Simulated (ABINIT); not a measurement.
## BP: shift of the fundamental gap against temperature, fitted and tested on a withheld row

System: BP, 2 B and 2 P in the cell, space group P6_3mc. Cell as run: a = 3.158, b = 3.158, c = 5.235 Å, angles 90.0, 90.0, 120.0°, 4 atoms. From the study “Zero-point renormalisation of the gap of BP by perturbation theory”.

Method: DFT LDA, scalar-relativistic, plane waves, PseudoDojo norm-conserving pseudopotentials (ABINIT 10.8.3). Settings shared by all rows: cutoff 38 Ha, 24×24×12 k-mesh, fixed occupations, 4×4×2 q-mesh, fine mesh 24×24×12, 18 bands, sternheimer 1, zcut 0.01 eV, froehlich correction on.

Non-adiabatic Allen-Heine-Cardona theory, fixed cell.

The table, with one value held back:

```csv
temperature (K),shift of the fundamental gap (meV)
0,-97
100,-100
200,-107
300,-119
400,-135
500,-155
600,-176
700,-197
800,?
```

Q: Fit the rows given and predict the shift of the fundamental gap at temperature = 800 K.

**Law.** In a one-oscillator model the gap shift follows the Bose–Einstein number n = 1/(exp(Θ/T) − 1). A scan over Θ on the fitted rows gives the least misfit at Θ = 630 K, and the rest is a straight line in n. In symbols, ΔE = c0 + c1 n, with shift of the fundamental gap in meV.

**Fit.** Least squares on 8 rows: the means are 0.258325 for n and -135.75 for the value; the sums about the means are Sxx = 0.471731 and Sxy = -67.367. So c1 = Sxy/Sxx = -142.81 and c0 = -135.75 − c1 × 0.258325 = -98.859.

```csv
temperature (K),n,computed,fit,computed − fit
0,0,-97,-98.9,1.9
100,0.0018397,-100,-99.1,-0.9
200,0.044771,-107,-105.3,-1.7
300,0.13954,-119,-118.8,-0.2
400,0.26105,-135,-136.1,1.1
500,0.39597,-155,-155.4,0.4
600,0.53831,-176,-175.7,-0.3
700,0.68512,-197,-196.7,-0.3
```

An adiabatic single oscillator would have c0 = c1/2 = -71.4 meV; the fit has c0 = -98.9 meV. The two need not agree: several modes take part, and in a polar crystal a non-adiabatic part adds to the shift at all temperatures.

**Prediction.** At temperature = 800 K, n = 0.8348, so the law predicts -218.1 meV. The computed value is -220 meV, 1.9 below the prediction (0.9 % of it). The row lies beyond the fitted rows, so this is an extrapolation. The miss is 1.8 times the rms residual of the fit, 1.1.

Wall times in the study that this comes from, which may hold more runs than are used here (ABINIT, LDA, BP, 4 atoms, cutoff 38 Ha, q-mesh 4×4×2), all on 4 MPI ranks of Arm Neoverse V1, shared host:

| run | k-mesh | dense mesh | wall time |
| --- | --- | --- | --- |
| phonons and first-order potentials by linear response | 8×8×4 | – | 34 min |
| electron-phonon self-energy | 24×24×12 | 24×24×12 | 3.5 min |

Each time is that of one step. Some steps read the files of earlier runs, which need not all be listed here.

[Launcher and loader lines and one remark on files are left out of these logs.]

[Logs are printed without paths, hosts, clocks, repeated set-up lines and the standing remarks that a program may print on its own settings, such as how far it seeks lower states.]

[Hosts, paths, dates, database ids (printed as entryN), source tags and the programs' standing remarks are cut or masked in the printed files.]
